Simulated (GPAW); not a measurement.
# O K ELNES/XANES of KClO3 (R3m) from DFT, part 2 of 3

How does the O K edge of KClO3 (R3m) move when the bonds are compressed or stretched?

GPAW 26.7.0; X-ray absorption from dipole matrix elements to empty bands, plane-wave PAW LDA.

So far. Step 2 (Ground state of the crystal): The mesh shows a gap of 5.04 eV, so the hole is first treated in a charged cell, without the excited electron.

**4. Spectrum with FCH, O atom 3**

The holes are 5.8 Å apart. In GPAW the data set carries the hole's charge, so charge=0 means a charged cell and charge=-1 a neutral one. The excited electron is left out and a uniform background balances the charge. After the field has converged, empty bands are computed with the density fixed and the dipole matrix elements are summed.

The absorber has 1 Cl at 1.51 Å (terminal, site symmetry m).

File xas.py:

```python
import numpy as np
from ase import Atoms
from ase.parallel import parprint, paropen
from gpaw import GPAW, PW, FermiDirac, Mixer, MixerDif, setup_paths
from gpaw.test import gen
setup_paths.insert(0, '.')
gen('O', name='fch1s', xcname='LDA', corehole=(1, 0, 1), write_xml=True)
from gpaw.mpi import world
world.barrier()

atoms = Atoms('K2Cl2O6',
    cell=[[-5.8240164, 0, 0],
     [2.9120082, -5.04374615, 0],
     [2.9120082, -1.68124872, 6.0698068]],
    scaled_positions=[[0.4907315, 0.5092685, 0.4721945],
     [0.9907315, 0.0092685, 0.9721945],
     [0.244568, 0.755432, 0.733704],
     [0.744568, 0.255432, 0.233704],
     [0.4144305, 0.0016785, 0.8271825],
     [0.9144305, 0.5016785, 0.3271825],
     [0.4144305, 0.5855695, 0.8271825],
     [0.9144305, 0.0855695, 0.3271825],
     [0.9983215, 0.5855695, 0.8271825],
     [0.4983215, 0.0855695, 0.3271825]],
    pbc=True)
atoms.calc = calc = GPAW(legacy_gpaw=True, mode=PW(500), xc='LDA', setups={4: 'fch1s'},
    kpts={'size': (3, 3, 3), 'gamma': True}, occupations=FermiDirac(0.02),
    charge=0, mixer=Mixer(0.1, 5, 50), maxiter=150,
    convergence={'density': 0.0001}, txt='scf.txt')
energy = atoms.get_potential_energy() + calc.get_reference_energy()
ef = calc.get_fermi_level()
out = dict(energy=energy, fermi=ef, forces=atoms.get_forces().tolist())
parprint(f'all-electron energy {energy:.4f} eV, Fermi level {ef:.4f} eV')
ev = np.array([[calc.get_eigenvalues(k, s) for k in range(len(calc.get_ibz_k_points()))] for s in range(calc.get_number_of_spins())])
out['homo'], out['lumo'], out['counts'] = ev[ev < ef].max(), ev[ev > ef].min(), sorted(set((ev < ef).sum((0, 2)).tolist()))
out['filled'] = (ev[:, 0] < ef).sum(1).tolist()

from ase.units import Ha
from gpaw.xas import dipole_matrix_elements
nb = int(calc.get_number_of_electrons() / 2) + 109
top, nb = nb, nb + 8 + nb // 12
nscf = calc.fixed_density(kpts={'size': (3, 3, 3), 'gamma': True}, nbands=nb,
    convergence={'bands': top, 'eigenstates': 1e-5}, maxiter=60, txt='nscf.txt')
cell = atoms.cell.array
ops = [cell.T @ U.T @ np.linalg.inv(cell.T) for U in nscf.wfs.kd.symmetry.op_scc]
filled = [34]  # bands filled in the ground state, by spin
E = np.arange(-6, 34, 0.1)
fwhm = np.interp(E, [4, 25], [0.9, 3.5])
Y, X, zero, highest = 0, 0, 1e9, 1e9
for spin in range(nscf.get_number_of_spins()):
    wfs = nscf.wfs
    A = dipole_matrix_elements(wfs.setups[4])
    eps = np.zeros((wfs.kd.nibzkpts, nb))
    d = np.zeros((3, A.shape[1], wfs.kd.nibzkpts, nb), complex)
    for kpt in wfs.kpt_u:
        if kpt.s == spin and 4 in kpt.P_ani:
            eps[kpt.k] = kpt.eps_n * Ha
            d[:, :, kpt.k] = (kpt.weight * wfs.nspins / 2) ** 0.5 * np.inner(A, kpt.P_ani[4])
    world.sum(eps)
    world.sum(d)
    T = np.einsum('amkn,bmkn->abkn', d, d.conj()).real
    T = sum(np.einsum('ai,ijkn,bj->abkn', R, T, R) for R in ops) / len(ops)
    empty = np.ones_like(eps, bool) & (np.arange(nb) >= filled[spin])
    zero, highest = min(zero, eps[empty].min()), min(highest, eps[:, top - 1].min())
    lines = [(eps, T, empty)] if spin == 0 else lines + [(eps, T, empty)]
for eps, T, empty in lines:
    f = np.einsum('aakn->akn', T).reshape(3, -1)
    x = eps.ravel() - zero
    w = np.interp(x, E, fwhm) / 2.35482
    g = np.exp(-0.5 * ((E[:, None] - x) / w) ** 2) / (w * (2 * np.pi) ** 0.5)
    Y = Y + (f * empty.ravel()) @ g.T
    X = X + (f * ~empty.ravel()) @ g.T
out.update(E=E.round(2).tolist(), xas=Y.tolist(), xes=X.tolist(), zero=zero, valid=highest - zero, nk=len(eps), nb=nb)
for i in range(0, len(E), 10):
    parprint(f'{E[i]:7.2f}', *(f'{v:10.3e}' for v in Y[:, i]))
import json
with paropen('out.json', 'w') as f:
    json.dump(out, f)
```

Command:

```bash
> OMP_NUM_THREADS=1 mpirun -n 2 gpaw python xas.py
```

Numbers of over 12 decimals in the logs are rounded to 6 here.

The program printed:

```text
Input parameters:
  convergence: {density: 0.0001}
  kpts: {gamma: True,
         size: (3, 3, 3)}
  maxiter: 150
  mixer: {backend: pulay,
          beta: 0.1,
          method: separate,
          nmaxold: 5,
          weight: 50}
  mode: {ecut: 500.0,
         name: pw}
  occupations: {fixmagmom: False,
                name: fermi-dirac,
                width: 0.02}
  setups: {4: fch1s}

Initialize ...

[... PAW data sets ...]

Reference energy: -69336.380922  # eV

Spin-paired calculation

[... convergence settings ...]
Symmetries present (total): 2
  [... symmetry matrices ...]

27 k-points: 3 x 3 x 3 Monkhorst-Pack grid
10 k-points in the irreducible part of the Brillouin zone
       k-points in crystal coordinates                weights
   0:     0.00000000    0.00000000    0.00000000          1/27
   1:     0.00000000    0.00000000    0.33333333          2/27
   2:     0.00000000    0.33333333   -0.33333333          2/27
   3:     0.00000000    0.33333333    0.00000000          2/27
   4:     0.00000000    0.33333333    0.33333333          2/27
   5:     0.33333333    0.00000000   -0.33333333          4/27
   6:     0.33333333    0.00000000    0.00000000          4/27
   7:     0.33333333    0.00000000    0.33333333          4/27
   8:     0.33333333    0.33333333    0.00000000          4/27
   9:     0.33333333    0.33333333    0.33333333          2/27

Wave functions: Plane wave expansion
  Cutoff energy: 500.000 eV
  Number of coefficients (min, max): 4514, 4553
  Pulay-stress correction: 0.000000 eV/Ang^3 (de/decut=0.000000)
  Using FFTW library
  Wavefunction extrapolation:
    Improved wavefunction reuse through dual PAW basis

Occupation numbers: Fermi-Dirac:
  width: 0.0200  # eV

Eigensolver
   Davidson(niter=2)

Densities:
  Coarse grid: 36*36*36 grid
  Fine grid: 72*72*72 grid
  Total Charge: 1.000000

Density mixing:
  Method: separate
  Backend: pulay
  Linear mixing parameter: 0.1
  old densities: 5
  Width of damping distribution: 1.1
  Damping of long wavelength oscillations: 50

[... Hamiltonian set-up ...]
Number of atoms: 10
Number of atomic orbitals: 42
Number of bands in calculation: 42
Number of valence electrons: 68
Bands to converge: occupied

... initialized

Initializing position-dependent things.

Density initialized from atomic densities
Creating initial wave functions:
  42 bands from LCAO basis set

            K
                   O

             O        O
          O     O       Cl
            Cl    K
           O

Atomic positions and initial magnetic moments

Positions:
   0 K     -0.000000   -3.362497    2.866129    ( 0.0000,  0.0000,  0.0000)
   1 K     -2.912008   -1.681249    5.901033    ( 0.0000,  0.0000,  0.0000)
   2 Cl     2.912008   -5.043746    4.453442    ( 0.0000,  0.0000,  0.0000)
   3 Cl    -2.912008   -1.681249    1.418538    ( 0.0000,  0.0000,  0.0000)
   4 O      0.000000   -1.399165    5.020838    ( 0.0000,  0.0000,  0.0000)
   5 O     -2.912008   -3.080414    1.985935    ( 0.0000,  0.0000,  0.0000)
   6 O      1.700295   -4.344163    5.020838    ( 0.0000,  0.0000,  0.0000)
   7 O     -4.123721   -0.981666    1.985935    ( 0.0000,  0.0000,  0.0000)
   8 O     -1.700295   -4.344163    5.020838    ( 0.0000,  0.0000,  0.0000)
   9 O     -1.700295   -0.981666    1.985935    ( 0.0000,  0.0000,  0.0000)

Unit cell:
           periodic     x           y           z      points  spacing
  1. axis:    yes   -5.824016    0.000000    0.000000    36     0.1350
  2. axis:    yes    2.912008   -5.043746    0.000000    36     0.1350
  3. axis:    yes    2.912008   -1.681249    6.069807    36     0.1686

  Lengths:   5.824016   5.824016   6.938944
  Angles:   65.186776 114.813224 120.000000

Effective grid spacing dv^(1/3) = 0.1563

iter:   1   -79.498484
iter:   2   -73.123906   -0.81  -0.92
iter:   3   -66.235663   -0.61  -1.03
iter:   4   -66.011005   -1.69  -1.36
iter:   5   -65.854360   -1.81  -1.47
iter:   6   -65.864805   -2.02  -1.91
iter:   7   -65.773337   -2.59  -2.03
iter:   8   -65.770866   -3.75  -2.40
iter:   9   -65.768882c  -3.85  -2.54
iter:  10   -65.768066c  -4.19  -2.83
iter:  11   -65.768020c  -5.14  -3.16
iter:  12   -65.767982c  -5.93  -3.36
iter:  13   -65.767957c  -5.91  -3.45
iter:  14   -65.767947c  -6.21  -3.58
iter:  15   -65.767940c  -6.32  -3.69
iter:  16   -65.767933c  -6.93  -3.94
iter:  17   -65.767931c  -6.93  -4.23c
iter:  18   -65.767930c  -8.16c -4.77c

Converged after 18 iterations.

Dipole moment: (-12.703280, 7.412074, 7.024224) |e|*Ang

Energy contributions relative to reference atoms: (reference = -69336.380922)

Kinetic:         -0.020217
Potential:       -4.947410
External:        +0.000000
XC:             -59.686058
Entropy (-ST):   -0.000000
Local:           -1.114246
SIC:             +0.000000
--------------------------
Free energy:    -65.767930
Extrapolated:   -65.767930

Showing only first 2 kpts
 Kpt  Band  Eigenvalues  Occupancy
  0    32      0.79449    2.00000
  0    33      0.90760    2.00000
  0    34      3.68853    0.00000
  0    35      4.62677    0.00000

  1    32      0.70653    2.00000
  1    33      0.90901    2.00000
  1    34      3.75292    0.00000
[...]
Fermi level: 1.65460

Gap: 2.780 eV
Transition (v -> c):
  (s=0, k=1, n=33, [0.00, 0.00, 0.33]) -> (s=0, k=0, n=34, [0.00, 0.00, 0.00])
Direct/indirect transitions are different
Direct gap: 2.781 eV
Transition at: (s=0, k=0, n=33, [0.00, 0.00, 0.00])

Forces in eV/Ang:
  0 K     0.00000   -0.12759   -0.33762
  1 K     0.00000   -0.02561    0.54275
  2 Cl    0.00000    8.45659   -1.79715
  3 Cl    0.00000   -0.12187    0.76871
  4 O     0.00000   -4.74438    2.62112
  5 O     0.00000    0.08197   -0.19687
  6 O     1.53738   -1.75375   -0.64251
  7 O     0.02044   -0.00626   -0.15610
  8 O    -1.53738   -1.75375   -0.64251
  9 O    -0.02044   -0.00626   -0.15610
Scalar-relativistic atomic LDA calculation for O (Oxygen, Z=8)
Core hole in 1s state (1s occupation: 1.0)
300 radial gridpoints.
|------------------------------------------------|
|------------------------------------------------|
[... the atom generator's iteration count ...]

Energy contributions:
-------------------------
Kinetic:      +54.046737
XC:            -5.876031
Potential:   -102.458324
-------------------------
Total:        -54.287618

state      eigenvalue         ekin         rmax
-----------------------------------------------
1s^1.0 :   -21.731873    30.611423        0.127
2s^2.0 :    -1.594915     4.066245        0.801
2p^4.0 :    -1.067100     3.825706        0.682
-----------------------------------------------
(units: Bohr and Hartree)

Generating PAW setup
Kinetic energy of the core from tauc = 30.636371
Cutoffs:
rc(s)=1.300
rc(p)=1.130
rc(d)=1.170
rc(vbar)=1.300
rc(comp)=1.260
rc(nct)=1.300

Kinetic energy of the core states: 30.611423
Charge: 1.0
Core electrons: 1.0
Valence electrons: 6.0
Pseudo-core charge: 0.000198
Shape function alpha=6.299
Pseudo-electron charge 5.280306
state    eigenvalue         norm
--------------------------------
2s(2) :    -1.594915     1.065643
*s    :    -0.594915
2p(4) :    -1.067100     0.787205
*p    :    -0.067100
*d    :     0.000000
--------------------------------

Diagonalizing with gridspacing h=0.050

state   all-electron     PAW
-------------------------------
2s:      -1.594915    -1.596334
2p:      -1.067100    -1.073375
*d:                   -0.060686
*f:                   -0.013559
-------------------------------
<dir> UserWarning: Initial realspace grid (32,32,36) inconsistent with symmetries.
  warnings.warn(
<dir> UserWarning: Using symmetrized grid: (36,36,36).

  warnings.warn('Using symmetrized grid: ({},{},{}).\n'.format(*N_c))
<dir> UserWarning: Initial realspace grid (32,32,36) inconsistent with symmetries.
  warnings.warn(
<dir> UserWarning: Using symmetrized grid: (36,36,36).

  warnings.warn('Using symmetrized grid: ({},{},{}).\n'.format(*N_c))
all-electron energy -69402.1489 eV, Fermi level 1.6546 eV
[...]
31.00  4.636e-05  3.948e-05  4.225e-05
  32.00  4.669e-05  3.779e-05  4.036e-05
  33.00  4.581e-05  3.548e-05  4.009e-05
```

The job ended after 2.3 min (2 MPI ranks of Arm Neoverse V1, shared host; peak memory 0.4 GiB; 4.7 min of CPU time).

The O K spectrum, O atom 3, full core hole (charged cell) (energy from the lowest empty level; intensity scaled to a mean of 1 over the first 20 eV; polarised curves are means over the symmetry-equivalent atoms):

```csv
E (eV),isotropic,ε ⊥ c,ε ∥ c
-2.00,0.00,0.00,0.00
-1.25,0.01,0.01,0.00
-0.50,1.04,1.28,0.57
0.25,5.22,6.42,2.82
1.00,2.47,3.25,0.92
1.75,1.94,1.96,1.91
2.50,0.33,0.31,0.39
3.25,0.41,0.38,0.48
4.00,0.51,0.47,0.58
4.75,0.58,0.50,0.74
5.50,0.89,1.06,0.55
6.25,0.93,1.14,0.50
7.00,1.04,1.20,0.70
7.75,0.82,0.86,0.75
8.50,0.84,0.79,0.93
9.25,0.99,0.90,1.15
10.00,1.00,0.95,1.11
10.75,1.04,0.96,1.19
11.50,0.96,0.82,1.26
12.25,0.81,0.64,1.16
13.00,0.69,0.55,0.98
13.75,0.58,0.52,0.69
14.50,0.52,0.55,0.45
15.25,0.54,0.64,0.36
16.00,0.62,0.74,0.39
16.75,0.72,0.82,0.52
17.50,0.83,0.89,0.71
18.25,0.92,0.93,0.90
19.00,0.96,0.94,1.01
19.75,0.97,0.95,1.02
20.50,0.94,0.94,0.94
21.25,0.91,0.92,0.87
22.00,0.88,0.89,0.85
22.75,0.85,0.85,0.85
23.50,0.80,0.79,0.82
24.25,0.74,0.73,0.75
25.00,0.67,0.68,0.65
25.75,0.63,0.65,0.58
26.50,0.61,0.64,0.54
27.25,0.60,0.64,0.54
28.00,0.61,0.63,0.56
28.75,0.61,0.62,0.60
29.50,0.62,0.62,0.63
30.25,0.63,0.63,0.63
31.00,0.63,0.63,0.62
31.75,0.62,0.62,0.60
```

Main maxima below 24 eV (height): 0.2 eV (5.27), 7.0 eV (1.04), 10.8 eV (1.04) and 19.5 eV (0.97). A K edge sees empty p states on the absorber.

The hole costs E(hole) − E(ground) = 532.50 eV, and the lowest empty level of the hole cell on the spectrum's mesh lies at 3.69 eV, which puts the zero at 536.18 eV. One term is added: -8.83 eV, since the hole is spin-paired here and a spin-polarised one costs that much less in the free atom (computed apart). The photon energy is then 527.35 eV. The functional and the charged cell's background leave an error in such absolute values: in the free atom LDA prices this hole 4.1 eV below PBE (computed apart), and PBE is itself good to a few eV.

**5. Supercell without a hole, the energy reference**

The cell changes for the next run, so it gets a reference energy of its own.

The cell differs from the one that the last finished run ended in (a 5.824 → 5.644 Å, b 5.824 → 5.644 Å, c 6.939 → 6.724 Å).

File scf.py:

```python
import numpy as np
from ase import Atoms
from ase.parallel import parprint, paropen
from gpaw import GPAW, PW, FermiDirac, Mixer, MixerDif, setup_paths
from gpaw.test import gen
setup_paths.insert(0, '.')
gen('O', name='nch1s', xcname='LDA', corehole=(1, 0, 0), write_xml=True)
from gpaw.mpi import world
world.barrier()

atoms = Atoms('K2Cl2O6',
    cell=[[-5.64377537, 0, 0],
     [2.82188769, -4.88765284, 0],
     [2.82188769, -1.62921761, 5.88195908]],
    scaled_positions=[[0.4907315, 0.5092685, 0.4721945],
     [0.9907315, 0.0092685, 0.9721945],
     [0.244568, 0.755432, 0.733704],
     [0.744568, 0.255432, 0.233704],
     [0.4144305, 0.0016785, 0.8271825],
     [0.9144305, 0.5016785, 0.3271825],
     [0.4144305, 0.5855695, 0.8271825],
     [0.9144305, 0.0855695, 0.3271825],
     [0.9983215, 0.5855695, 0.8271825],
     [0.4983215, 0.0855695, 0.3271825]],
    pbc=True)
atoms.calc = calc = GPAW(legacy_gpaw=True, mode=PW(500), xc='LDA', setups={4: 'nch1s'},
    kpts={'size': (3, 3, 3), 'gamma': True}, occupations=FermiDirac(0.02),
    charge=0, mixer=Mixer(0.1, 5, 50), maxiter=150,
    convergence={'density': 0.0001}, txt='scf.txt')
energy = atoms.get_potential_energy() + calc.get_reference_energy()
ef = calc.get_fermi_level()
out = dict(energy=energy, fermi=ef, forces=atoms.get_forces().tolist())
parprint(f'all-electron energy {energy:.4f} eV, Fermi level {ef:.4f} eV')
ev = np.array([[calc.get_eigenvalues(k, s) for k in range(len(calc.get_ibz_k_points()))] for s in range(calc.get_number_of_spins())])
out['homo'], out['lumo'], out['counts'] = ev[ev < ef].max(), ev[ev > ef].min(), sorted(set((ev < ef).sum((0, 2)).tolist()))
out['filled'] = (ev[:, 0] < ef).sum(1).tolist()
import json
with paropen('out.json', 'w') as f:
    json.dump(out, f)
```

Command:

```bash
> OMP_NUM_THREADS=1 mpirun -n 2 gpaw python scf.py
```

The program printed:

```text
Input parameters:
  convergence: {density: 0.0001}
  kpts: {gamma: True,
         size: (3, 3, 3)}
  maxiter: 150
  mixer: {backend: pulay,
          beta: 0.1,
          method: separate,
          nmaxold: 5,
          weight: 50}
  mode: {ecut: 500.0,
         name: pw}
  occupations: {fixmagmom: False,
                name: fermi-dirac,
                width: 0.02}
  setups: {4: nch1s}

Initialize ...

[...]
--------------------------------
2s(2) :    -0.872866     1.079797
*s    :     0.127134
2p(4) :    -0.337925     0.876472
*p    :     0.662075
*d    :     0.000000
--------------------------------

Diagonalizing with gridspacing h=0.050

state   all-electron     PAW
-------------------------------
2s:      -0.872866    -0.873954
2p:      -0.337925    -0.341740
*d:                    0.050276
*f:                    0.077289
-------------------------------
all-electron energy -69934.6725 eV, Fermi level 3.9018 eV
[key lines of the parts left out:]
Converged after 18 iterations.
Dipole moment: (-13.616841, 7.861687, 5.862964) |e|*Ang
Free energy:    -47.624871
Fermi level: 3.90177
```

Run time: 39 s. Hardware: 2 MPI ranks; peak memory 0.26 GiB.

Reference energy: -69934.673 eV with the cores included.

**6. Spectrum with FCH, O atom 3**

Shorter bonds are expected to push antibonding states and scattering resonances up, and longer ones down; the cell is scaled to test that.

Changed against the first core-hole run: volume scale from 1 to 0.91.

Changes to xas.py since step 4:

```diff
@@ -11,5 +11,5 @@
 atoms = Atoms('K2Cl2O6',
-    cell=[[-5.8240164, 0, 0],
-     [2.9120082, -5.04374615, 0],
-     [2.9120082, -1.68124872, 6.0698068]],
+    cell=[[-5.64377537, 0, 0],
+     [2.82188769, -4.88765284, 0],
+     [2.82188769, -1.62921761, 5.88195908]],
     scaled_positions=[[0.4907315, 0.5092685, 0.4721945],
@@ -39,3 +39,3 @@
 from gpaw.xas import dipole_matrix_elements
-nb = int(calc.get_number_of_electrons() / 2) + 109
+nb = int(calc.get_number_of_electrons() / 2) + 99
 top, nb = nb, nb + 8 + nb // 12
```

Command:

```bash
> OMP_NUM_THREADS=1 mpirun -n 2 gpaw python xas.py
```

The program printed:

```text
Input parameters:
  convergence: {density: 0.0001}
  kpts: {gamma: True,
         size: (3, 3, 3)}
  maxiter: 150
  mixer: {backend: pulay,
          beta: 0.1,
          method: separate,
          nmaxold: 5,
          weight: 50}
  mode: {ecut: 500.0,
         name: pw}
  occupations: {fixmagmom: False,
                name: fermi-dirac,
                width: 0.02}
  setups: {4: fch1s}

Initialize ...

[...]
*p    :    -0.067100
*d    :     0.000000
--------------------------------

Diagonalizing with gridspacing h=0.050

state   all-electron     PAW
-------------------------------
2s:      -1.594915    -1.596334
2p:      -1.067100    -1.073375
*d:                   -0.060686
*f:                   -0.013559
-------------------------------
all-electron energy -69402.7497 eV, Fermi level 2.8018 eV
[...]
32.00  4.525e-05  4.020e-05  4.126e-05
  33.00  4.565e-05  3.866e-05  3.880e-05
[key lines of the parts left out:]
Converged after 17 iterations.
Dipole moment: (-12.834384, 7.491916, 6.767756) |e|*Ang
Free energy:    -66.368812
Fermi level: 2.80181
```

Wall time 2.2 min (2 MPI ranks); peak memory 0.39 GiB; 4.4 min of CPU time.

```csv
E (eV),first run,this run
-2.0,0.00,0.00
-1.0,0.05,0.03
0.0,4.58,3.67
1.0,2.47,2.48
2.0,1.31,1.88
3.0,0.34,0.59
4.0,0.51,0.59
5.0,0.64,0.86
6.0,0.93,0.95
7.0,1.04,0.84
8.0,0.78,0.76
9.0,0.96,1.02
10.0,1.00,1.02
11.0,1.04,0.98
12.0,0.86,0.79
13.0,0.69,0.67
14.0,0.55,0.53
15.0,0.53,0.51
16.0,0.62,0.59
17.0,0.76,0.70
18.0,0.89,0.81
19.0,0.96,0.90
20.0,0.97,0.93
21.0,0.92,0.90
22.0,0.88,0.86
23.0,0.84,0.83
24.0,0.76,0.78
25.0,0.67,0.70
26.0,0.62,0.62
27.0,0.61,0.59
28.0,0.61,0.58
29.0,0.62,0.58
30.0,0.63,0.59
31.0,0.63,0.60
```

Against the first run the r.m.s. difference is 15 %. The highest intensity below 16 eV goes from 0.2 eV (5.27) to 0.3 eV (4.56).

The photon energy of the zero moves by +0.90 eV.

**7. Supercell without a hole, the energy reference**

The cell changes for the next run, so it gets a reference energy of its own.

The cell differs from the one that the last finished run ended in (a 5.644 → 5.705 Å, b 5.644 → 5.705 Å, c 6.724 → 6.797 Å).

Changes to scf.py since step 5:

```diff
@@ -11,5 +11,5 @@
 atoms = Atoms('K2Cl2O6',
-    cell=[[-5.64377537, 0, 0],
-     [2.82188769, -4.88765284, 0],
-     [2.82188769, -1.62921761, 5.88195908]],
+    cell=[[-5.70512556, 0, 0],
+     [2.85256278, -4.94078367, 0],
+     [2.85256278, -1.64692789, 5.94589843]],
     scaled_positions=[[0.4907315, 0.5092685, 0.4721945],
```

Command:

```bash
> OMP_NUM_THREADS=1 mpirun -n 2 gpaw python scf.py
```

The program printed:

```text
Input parameters:
  convergence: {density: 0.0001}
  kpts: {gamma: True,
         size: (3, 3, 3)}
  maxiter: 150
  mixer: {backend: pulay,
          beta: 0.1,
          method: separate,
          nmaxold: 5,
          weight: 50}
  mode: {ecut: 500.0,
         name: pw}
  occupations: {fixmagmom: False,
                name: fermi-dirac,
                width: 0.02}
  setups: {4: nch1s}

Initialize ...

[...]
<dir> UserWarning: Initial realspace grid (30,30,36) inconsistent with symmetries.
  warnings.warn(
<dir> UserWarning: Using symmetrized grid: (36,36,36).

  warnings.warn('Using symmetrized grid: ({},{},{}).\n'.format(*N_c))
<dir> UserWarning: Initial realspace grid (30,30,36) inconsistent with symmetries.
  warnings.warn(
<dir> UserWarning: Using symmetrized grid: (36,36,36).

  warnings.warn('Using symmetrized grid: ({},{},{}).\n'.format(*N_c))
all-electron energy -69934.7486 eV, Fermi level 3.5534 eV
[key lines of the parts left out:]
Converged after 18 iterations.
Dipole moment: (-13.594081, 7.848553, 5.924685) |e|*Ang
Free energy:    -47.700926
Fermi level: 3.55338
```

Run time: 38 s. Hardware: 2 MPI ranks; peak memory 0.27 GiB.

Reference energy: -69934.749 eV with the cores included.

(Continued in part 3 of 3.)

[Banner, clock and machine lines of the logs are left out without a mark of their own.]

[Logs are printed without paths, hosts, clocks, repeated set-up lines and the standing remarks that a program may print on its own settings, such as how far it seeks lower states.]

[Hosts, paths, dates, database ids (printed as entryN), source tags and the programs' standing remarks are cut or masked in the printed files.]

[Lists of maxima count a maximum above −3 eV only where it reaches 4 % of the highest in the window and stands out from its surroundings by 2 % of it (1.5 % where it reaches 55 %); shoulders and weaker maxima are passed over, and of the rest the first, up to two pre-edge ones and the few strongest are named.]
